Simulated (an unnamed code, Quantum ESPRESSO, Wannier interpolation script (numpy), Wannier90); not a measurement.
# Berry curvature and Hall response of Ni, part 3 of 3

Wanted: a Wannier model of Ni with spin–orbit coupling, checked against the run, and its Hall response.

Quantum ESPRESSO and Wannier90; PBEsol, plane waves, spinors with spin–orbit coupling; Wannier interpolation.

So far. Step 2 (SCF on spinors): The run ends ferromagnetic, in the typed pattern.

**10. Interpolation on dense meshes**

Level of this step: Wannier interpolation of PBEsol plane-wave DFT on spinors with spin-orbit coupling, PseudoDojo norm-conserving fully relativistic potentials; rigid bands, intrinsic parts; majority spin along the axis (Wannier interpolation script (numpy)).

The Berry curvature peaks sharply where spin–orbit coupling splits states near the Fermi energy, so the sum is repeated on finer meshes, and a temperature smooths the occupation step.

A script takes Wannier90's subspace and gauge as they are, with no iterations of its own, and reads the exact spin matrices. Pairs of states closer than 0.02 eV are damped in the spin and orbital sums (the key broadening serves the optics alone). Meshes are rounded to multiples of the Wannier mesh, and the results are averaged over the point group, which imposes its zeros and equalities. Vectors are given as (σ_yz, σ_zx, σ_xy). The axis is that of the majority spin, which the programs print as a positive magnetization (up less down electrons); the magnetic moment of electrons points against their spin, so papers that count along it give the other sign.

berry.in reads:

```
seed = w
model = wannier90
reduce_mesh = true
fermi_energy = 18.31163
temperature = 300
threads = 4
electrons = 10
moments = -0.000 0.000 0.759
meshes = 49 49 49  105 105 105  154 154 154
outer_window = 8.96 59.66
frozen_window = 8.96 21.31
broadening = 0.1
plane = -0.0 -0.5 -0.5  0 1 0  0 0 1
plane_points = 61
node_window = 0.2
node_mesh = 14
```

Run with:

```bash
$ python berry.py berry.in
```

The program printed:

```text
Wannier interpolation of Berry-phase quantities

 bands 38, functions 18, k-points 343 (7 7 7), neighbours 8
 states in the outer window: 22 to 36; frozen: 10 to 12
 subspace: Omega_I = 10.4966 A^2 [...]; least singular value of the projections 2.44e-01; [...]; share on the trial orbitals 0.9727
 total spread 17.1411 A^2
   n      centre (A)                     spread (A^2)
   1    0.0000    0.0000    0.0000     1.3823
   2    0.0000    0.0000    0.0000     1.3923
   3    0.0000    0.0000    0.0000     1.7134
   4    0.0000    0.0000    0.0000     1.7263
   5    0.0000    0.0000    0.0000     1.7133
   6    0.0000    0.0000    0.0000     1.7263
[...]
sums are averaged over 16 operations of the point group (8 with time reversal)
 Fermi level of the model for 10 electrons at 300 K: 18.3299 eV (+18 meV from the typed one)
 model ready after 19 s

 anomalous Hall conductivity at the Fermi level (S/cm)
   mesh            T = 0: yz          zx          xy    |  T: yz          zx          xy       seconds   points summed
   49   49   49          0.0         0.0      2666.8  |         0.0         0.0      2251.0      34.4    117649
  105  105  105          0.0         0.0      2451.8  |         0.0         0.0      2493.0      29.3     98784
  154  154  154          0.0         0.0      2629.7  |         0.0         0.0      2300.6      83.1    286062
 mesh 49 49 49: spin Hall z:xy x:yz y:zx    1308.3    2211.1    2070.5; orbital    1161.7    1265.6    1301.1; Nernst   0.000   0.000  -1.808
 mesh 105 105 105: spin Hall z:xy x:yz y:zx    1322.2    2195.5    2061.1; orbital    1168.4    1264.4    1290.2; Nernst   0.000   0.000  -5.703
 mesh 154 154 154: spin Hall z:xy x:yz y:zx    1316.5    2195.0    2059.1; orbital    1168.0    1269.1    1286.8; Nernst   0.000   0.000  -1.740
 largest part removed by the averaging on the shifted mesh 49 49 49 (noise of model and mesh): ahc 49, shc 46, ohc 49

 at the Fermi level, T = 300 K: states below 10.000, density of states 1.711 /eV a cell
 anomalous Nernst conductivity yz zx xy (A/(m K)):     0.000     0.000    -1.740
 plasma energies xx yy zz (eV):    6.692    6.692    6.665
 spin moment of the model (muB):    0.000    0.000    0.667
 orbital moment about the atoms (muB):   0.0000   0.0000   0.0575
 spin Hall conductivity ((hbar/e) S/cm); rows current, columns field
   x         0.0        0.0        0.0
             0.0        0.0     2195.0
             0.0    -2059.1        0.0
   y         0.0        0.0    -2195.0
             0.0        0.0        0.0
          2059.1        0.0        0.0
   z         0.0     1316.5        0.0
         -1316.5        0.0        0.0
             0.0        0.0        0.0
 orbital (atom-centred) Hall conductivity ((hbar/e) S/cm); rows current, columns field
   x         0.0        0.0        0.0
             0.0        0.0     1269.1
             0.0    -1286.8        0.0
   y         0.0        0.0    -1269.1
             0.0        0.0        0.0
          1286.8        0.0        0.0
   z         0.0     1168.0        0.0
         -1168.0        0.0        0.0
             0.0        0.0        0.0
[...]
curvature map on 61 x 61 points: largest |Omega| x y z (A^2)      729.7      525.5      526.0

 touching points of neighbouring bands within 0.2 eV: 29 found (15 s; the search isn't exhaustive)
    k (fractional)              lower band  E-EF (eV)  Chern number
   0.1073   0.1073  -0.2609       11      -0.014 line or unresolved
  -0.1073  -0.1073   0.2609       11      -0.014 line or unresolved
   0.3668   0.3668   0.0000       11      -0.015       +1
   0.4731   0.4668  -0.0601        8       0.072 line or unresolved
  -0.0054   0.3826   0.3881       10       0.079       -1
   0.3826  -0.0054   0.3881       10       0.079       -1
   0.3682   0.3682   0.2609       11      -0.014 line or unresolved
  -0.3682  -0.3682  -0.2609       11      -0.014 line or unresolved
  -0.1073  -0.3682   0.0000       11      -0.014 line or unresolved
  -0.3682  -0.1073   0.0000       11      -0.014 line or unresolved
   0.4678   0.4719  -0.0603        8       0.071 line or unresolved
   0.1073   0.3682   0.0000       11      -0.014 line or unresolved
   0.3682   0.1073   0.0000       11      -0.014 line or unresolved
  -0.3668  -0.3668   0.0000       11      -0.015       -1
  -0.3675  -0.0526  -0.4201        9      -0.092 line or unresolved
  -0.0526  -0.3675  -0.4201        9      -0.092 line or unresolved
   0.3673  -0.0528   0.3145        9      -0.093 line or unresolved
  -0.0528   0.3673   0.3145        9      -0.093 line or unresolved
  -0.0442   0.4558   0.5000        8       0.054       -1
   0.4558  -0.0442   0.5000        8       0.054       -1
  -0.4006  -0.0326  -0.3875        9      -0.081       -1
  -0.0326  -0.4006  -0.3875        9      -0.081       -1
  -0.4000  -0.4000   0.0000        8       0.039       +1
   0.3783   0.3783   0.0000       10       0.005 line or unresolved
  -0.3783  -0.3783   0.0000       10       0.005 line or unresolved
   0.0442  -0.4558  -0.5000        8       0.054       +1
  -0.4558   0.0442  -0.5000        8       0.054       +1
   0.4651  -0.4756  -0.0105        8       0.072 line or unresolved
  -0.4756   0.4651  -0.0105        8       0.072 line or unresolved

 done after 186 s
```

Run time: 3.1 min. Hardware: 4 threads of Arm Neoverse N1, shared host; peak memory 0.39 GiB; 11 min of CPU time.

The model follows the run's bands within 1.5 eV of the Fermi energy to 14 meV r.m.s. and 96 meV at worst, inside the 50 and 400 meV that were set as limits.

On the meshes from coarse to fine the Hall conductivity along the spin axis at 300 K reads 2251, 2493 and 2301 S/cm. The last step changes it by about 8 %.

On the meshes from coarse to fine the spin Hall component z:xy at 300 K reads 1308, 1322 and 1316 (hbar/e) S/cm. The last step changes it by under 1 %, so at the Fermi energy the sum has settled for this model.

T = 300 K, mesh [154, 154, 154]. Anomalous Hall conductivity, xy against shift of the Fermi energy, zero at the neutral filling:

shift of the Fermi energy (eV), anomalous Hall conductivity, xy (S/cm) and a bar from the least value:
```
    -1.50      -1351 ########
    -1.35       -417 ##############
    -1.20       -682 ############
    -1.05      -1324 ########
    -0.95      -1891 #####
    -0.80      -2739 
    -0.65      -2195 ###
    -0.50       -618 #############
    -0.35       -202 ###############
    -0.20        323 ##################
    -0.05       1890 ############################
     0.00       2301 ##############################
     0.05       2150 #############################
     0.20       1326 ########################
     0.35        625 ####################
     0.50        281 ##################
     0.65        189 #################
     0.80        137 #################
     0.95        105 #################
     1.05         89 #################
     1.20         72 #################
     1.35         59 #################
     1.50         49 #################
```

T = 300 K, mesh [154, 154, 154]. Table of spin Hall conductivity, z:xy by shift of the Fermi energy, zero at the neutral filling:

| shift of the Fermi energy (eV) | spin Hall conductivity, z:xy ((hbar/e) S/cm) |
| --- | --- |
| -1.50 | -672 |
| -1.35 | -539 |
| -1.20 | -241 |
| -1.05 | -84.2 |
| -0.95 | 382 |
| -0.80 | 1256 |
| -0.65 | 507 |
| -0.50 | 242 |
| -0.35 | 294 |
| -0.20 | 492 |
| -0.05 | 1124 |
| 0.00 | 1316 |
| 0.05 | 1292 |
| 0.20 | 905 |
| 0.35 | 443 |
| 0.50 | 248 |
| 0.65 | 188 |
| 0.80 | 150 |
| 0.95 | 125 |
| 1.05 | 112 |
| 1.20 | 96.2 |
| 1.35 | 83.8 |
| 1.50 | 73.9 |

Sign(Ω) log10(1 + |Ω|/Å²), Ω along z of the filled states over k along [0.0, 1.0, 0.0] and k along [0.0, 0.0, 1.0].

Values, 12 rows by 16 columns, each cell a mean:
```
-0.12 -0.37 -0.12 -0.01  0.03  0.06  0.11  0.33  0.42  0.26  0.18  0.11  0.05 -0.19 -0.56  0.01
-0.24 -0.20 -0.10 -0.01  0.00  0.00 -0.16 -0.16 -0.27 -0.50 -0.31  0.07 -0.22 -1.21 -0.85 -0.47
-0.02 -0.03 -0.01  0.00  0.00 -0.01 -0.03 -0.01  0.00  0.00  0.00  0.00  0.00 -0.43  0.00  0.01
 0.04  0.01  0.00  0.00  0.00  0.01  0.00  0.00  0.00  0.00  0.00  0.00  0.00 -0.05  0.17  0.09
 0.09  0.00 -0.06 -0.02  0.01  0.00  0.00  0.00  0.00  0.00  0.00  0.00  0.00 -0.64  0.10  0.20
 0.37 -0.17 -0.10  0.00  0.00  0.00  0.00  0.00  0.00  0.00  0.00  0.00  0.00 -0.13 -0.26  0.46
 0.46 -0.26 -0.13  0.00  0.00  0.00  0.00  0.00  0.00  0.00  0.00  0.00  0.00 -0.10 -0.17  0.37
 0.20  0.10 -0.64  0.00  0.00  0.00  0.00  0.00  0.00  0.00  0.00  0.01 -0.02 -0.06  0.00  0.09
 0.09  0.17 -0.05  0.00  0.00  0.00  0.00  0.00  0.00  0.00  0.01  0.00  0.00  0.00  0.01  0.04
 0.01  0.00 -0.43  0.00  0.00  0.00  0.00  0.00 -0.01 -0.03 -0.01  0.00  0.00 -0.01 -0.03 -0.02
-0.47 -0.85 -1.21 -0.22  0.07 -0.31 -0.50 -0.27 -0.16 -0.16  0.00  0.00 -0.01 -0.10 -0.20 -0.24
 0.01 -0.56 -0.19  0.05  0.11  0.18  0.26  0.42  0.33  0.11  0.06  0.03 -0.01 -0.12 -0.37 -0.12
```
Columns: k along [0.0, 1.0, 0.0] from -0.5 to 0.5; rows upwards: k along [0.0, 0.0, 1.0] from -0.5 to 0.5.

Touching points found near the Fermi energy:

| k1 | k2 | k3 | lower band of the model | E - EF (eV) | Chern number (0: line or unresolved) |
| --- | --- | --- | --- | --- | --- |
| 0.1073 | 0.1073 | -0.2609 | 11 | -0.014 | 0 |
| -0.1073 | -0.1073 | 0.2609 | 11 | -0.014 | 0 |
| 0.3668 | 0.3668 | 0 | 11 | -0.015 | 1 |
| 0.4731 | 0.4668 | -0.0601 | 8 | 0.072 | 0 |
| -0.0054 | 0.3826 | 0.3881 | 10 | 0.079 | -1 |
| 0.3826 | -0.0054 | 0.3881 | 10 | 0.079 | -1 |
| 0.3682 | 0.3682 | 0.2609 | 11 | -0.014 | 0 |
| -0.3682 | -0.3682 | -0.2609 | 11 | -0.014 | 0 |
| -0.1073 | -0.3682 | 0 | 11 | -0.014 | 0 |
| -0.3682 | -0.1073 | 0 | 11 | -0.014 | 0 |
| 0.4678 | 0.4719 | -0.0603 | 8 | 0.071 | 0 |
| 0.1073 | 0.3682 | 0 | 11 | -0.014 | 0 |
| 0.3682 | 0.1073 | 0 | 11 | -0.014 | 0 |
| -0.3668 | -0.3668 | 0 | 11 | -0.015 | -1 |
| -0.3675 | -0.0526 | -0.4201 | 9 | -0.092 | 0 |
| -0.0526 | -0.3675 | -0.4201 | 9 | -0.092 | 0 |
| 0.3673 | -0.0528 | 0.3145 | 9 | -0.093 | 0 |
| -0.0528 | 0.3673 | 0.3145 | 9 | -0.093 | 0 |
| -0.0442 | 0.4558 | 0.5 | 8 | 0.054 | -1 |
| 0.4558 | -0.0442 | 0.5 | 8 | 0.054 | -1 |
| -0.4006 | -0.0326 | -0.3875 | 9 | -0.081 | -1 |
| -0.0326 | -0.4006 | -0.3875 | 9 | -0.081 | -1 |
| -0.4 | -0.4 | 0 | 8 | 0.039 | 1 |
| 0.3783 | 0.3783 | 0 | 10 | 0.005 | 0 |
| -0.3783 | -0.3783 | 0 | 10 | 0.005 | 0 |
| 0.0442 | -0.4558 | -0.5 | 8 | 0.054 | 1 |
| -0.4558 | 0.0442 | -0.5 | 8 | 0.054 | 1 |
| 0.4651 | -0.4756 | -0.0105 | 8 | 0.072 | 0 |
| -0.4756 | 0.4651 | -0.0105 | 8 | 0.072 | 0 |

Lorentzian half width 0.1 eV; sound only where both levels lie in the frozen window. Table of interband conductivity by photon energy:

| photon energy (eV) | Re xx = Re yy (S/cm) | Re zz (S/cm) | Re xy (S/cm) | Im xy (S/cm) |
| --- | --- | --- | --- | --- |
| 0.000 | 5110 | 5257 | 1269 | 0 |
| 0.500 | 3748 | 3776 | -182 | 439 |
| 1.000 | 5048 | 5049 | -255 | 27 |
| 1.500 | 5074 | 5060 | -149 | -47 |
| 2.000 | 5326 | 5292 | -53 | -126 |
| 2.500 | 3992 | 3993 | -7 | -69 |
| 3.000 | 3670 | 3671 | -13 | -52 |
| 3.500 | 2963 | 2962 | 6 | -68 |
| 4.000 | 2525 | 2525 | 22 | -60 |
| 4.500 | 2336 | 2338 | 47 | -60 |
| 5.000 | 4209 | 4213 | 102 | -33 |
| 5.500 | 5876 | 5873 | 30 | 80 |
| 6.000 | 3951 | 3950 | -20 | 15 |

**11. Spin Hall conductivity by postw90**

postw90 gives one component by its own formula, as a check of size and sign.

w.win reads:

```
(the same file with)
berry = true
berry_task = shc
shc_method = qiao
berry_kmesh = 42 42 42
shc_alpha = 1
shc_beta = 2
shc_gamma = 3
kubo_adpt_smr = false
kubo_smr_fixed_en_width = 0.1
fermi_energy_min = 17.3116
fermi_energy_max = 19.3116
fermi_energy_step = 0.1
```

Run with:

```bash
$ OMP_NUM_THREADS=1 mpirun -n 4 postw90.x w > shc.out
```

The program printed:

```text
[excerpt: banners, tables of k-points and intermediate centres left out]
                                    SYSTEM
                                    ------
                              Lattice Vectors (Ang)
                    a_1     0.000000   1.761935   1.761935
                    a_2     1.761935   0.000000   1.761935
                    a_3     1.761935   1.761935   0.000000
                   Unit Cell Volume:      10.93955  (Ang^3)
                        Reciprocal-Space Vectors (Ang^-1)
                    b_1    -1.783035   1.783035   1.783035
                    b_2     1.783035  -1.783035   1.783035
                    b_3     1.783035   1.783035  -1.783035
 *----------------------------------------------------------------------------*
 |   Site       Fractional Coordinate          Cartesian Coordinate (Ang)     |
 +----------------------------------------------------------------------------+
 | ni   1   0.00000   0.00000   0.00000   |    0.00000   0.00000   0.00000    |
 *----------------------------------------------------------------------------*
 *-------------------------------- POSTW90 -----------------------------------*
 |  Number of Wannier Functions               :                18             |
 |  Number of electrons per state             :                 1             |
 |  Scissor shift applied to conduction bands :             0.000             |
 |  Number of valence bands                   :       not defined             |
 |  Fermi energy     :      21 steps from   17.312 to   19.312 eV             |
 |  Output verbosity (1=low, 5=high)          :                 1             |
 |  Timing Level (1=low, 5=high)              :                 1             |
 |  Optimisation (0=memory, 3=speed)          :                 3             |
[... cut ...]
 +----------------------------------------------------------------------------+
 | Completeness relation is fully satisfied [Eq. (B1), PRB 56, 12847 (1997)]  |
 +----------------------------------------------------------------------------+
 |                  b_k Vectors (Ang^-1) and Weights (Ang^2)                  |
 |                  ----------------------------------------                  |
 |            No.         b_k(x)      b_k(y)      b_k(z)        w_b           |
 |            ---        --------------------------------     --------        |
 +----------------------------------------------------------------------------+
 |                           b_k Directions (Ang^-1)                          |
 |                           -----------------------                          |
 |            No.           x           y           z                         |
 |            ---        --------------------------------                     |
 +----------------------------------------------------------------------------+
 Reading restart information from file w.chk :
 written on   at 19:27:10 ... done
 Reading overlaps from w.mmn in get_AA_R
 Reading spin matrices from w.spn in get_SS_R : Created
 Reading spin matrices from w.spn in get_SHC_R : Created
 Reading overlaps from w.mmn in get_SHC_R
 Properties calculated in module  b e r r y
   * Spin Hall Conductivity
     Qiao's SHC (Phys.Rev.B 98.214402)
     Fermi energy scan
 Calculation started
 Interpolation grid: 42 42 42
 Using fixed smearing
       fixed smearing width    0.100 eV
 Output data files related to Spin Hall conductivity:
   * w-shc-fermiscan.dat
 All done: postw90 exiting
```

T = 0 K, mesh [42, 42, 42]. Table of spin Hall conductivity, z:xy by shift of the Fermi energy, zero at the Fermi energy typed for the model:

| shift of the Fermi energy (eV) | spin Hall conductivity, z:xy ((hbar/e) S/cm) |
| --- | --- |
| -1.000 | 72.6 |
| -0.900 | 416 |
| -0.800 | 988 |
| -0.700 | 740 |
| -0.600 | 303 |
| -0.500 | 214 |
| -0.400 | 241 |
| -0.300 | 284 |
| -0.200 | 381 |
| -0.100 | 487 |
| 0.000 | 1098 |
| 0.100 | 862 |
| 0.200 | 838 |
| 0.300 | 521 |
| 0.400 | 326 |
| 0.500 | 235 |
| 0.600 | 182 |
| 0.700 | 161 |
| 0.800 | 133 |
| 0.900 | 112 |
| 1.000 | 98.8 |

The scan is centred on the Fermi energy typed for the model. At zero temperature and on this coarse mesh it is a rough check: at zero shift it gives 1098, and the dense sum at 300 K gave 1316 for this component. The two also damp close pairs of states differently (0.1 and 0.02 eV), which matters where spin–orbit splittings are that small.

**12. Size in conductance quanta**

The volume an atom is 10.94 Å³, and its cube root, d = 2.22 Å, serves as a length scale. One conductance quantum over that length gives (e²/h)/d = 3.874×10⁻⁵ S / 2.22×10⁻⁸ cm = 1745 S/cm. The computed 2301 S/cm is 1.32 of that. For a sample with a resistivity of 50 μΩ cm (σ = 2×10⁴ S/cm, a value assumed for the example) the Hall angle would be 2301/20000 = 12 %.

**13. Results**

* state: ferromagnetic
* anomalous Hall conductivity at 300 K (yz, zx, xy): 0, 0, 2301 S/cm
* anomalous Nernst conductivity at 300 K: 0, 0, -1.7 A/(m K), in doubt
* spin Hall conductivity z:xy (spin:current,field) at 300 K: 1316 (hbar/e) S/cm
* Wannier functions: 18, miss along the path 14 meV r.m.s. near the Fermi energy

**Reading.** At 300 K the intrinsic Hall conductivity along the spin axis is 2301 S/cm. The spin Hall conductivity z:xy is 1316 (hbar/e) S/cm, of the size found in the strongest spin Hall conductors. Within ±1.0 eV this spin Hall component is largest in size, about 1316, with the Fermi energy shifted by 0.00 eV; away from zero shift the mesh wasn't checked. In doubt: the Nernst value (not converged in the mesh). A shift of the Fermi energy by ±0.1 eV moves the largest component between 1215 and 2301 S/cm, so doping, disorder or another functional can change it much. The curvature is concentrated in small spots (up to 526 Å² on the map), which is why the sums need dense meshes. The search found 11 touching points with a Chern number within 0.2 eV of the Fermi energy; their charges sum to -3, so the list is not whole. In the results only the spin Hall component with the spin along the moments is given; where spin–orbit splittings are small, it also hangs on the damping of close pairs (0.02 eV here). Only the intrinsic part is computed; wherever there are carriers, scattering adds side-jump and skew parts of either sign. The typed magnetic state was kept.

Computed beside measured (counted along the magnetisation):

| run | computed (S/cm) | measured | ratio |
| --- | --- | --- | --- |
| PBEsol | -2301 | -646 | 3.56 |

Verdict: The last run gives 3.56 of the measured value, a clear miss. The cited paper computes -2203 S/cm itself, close to the value here, so the miss is not peculiar to this run. The direction of the moments in the measurement isn't matched here. Measured values hold side-jump and skew-scattering parts, disorder and temperature, and differ between samples; the intrinsic part is sensitive to where the functional puts states near the Fermi energy.

[Logs and program files are shortened in this print: banners, set-up blocks, solver, clock and traceback lines can be left out without a mark of their own.]

[Logs are printed without paths, hosts, clocks, repeated set-up lines and the standing remarks that a program may print on its own settings, such as how far it seeks lower states.]

[Hosts, paths, dates, database ids (printed as entryN), source tags and the programs' standing remarks are cut or masked in the printed files.]

[Where a cell is said to come from a database of computed structures, the database is the Materials Project.]

[Lattice constants of own cells that a recipe calls measured were typed without a cited source.]

[This study's Quantum ESPRESSO runs used version 7.5.]
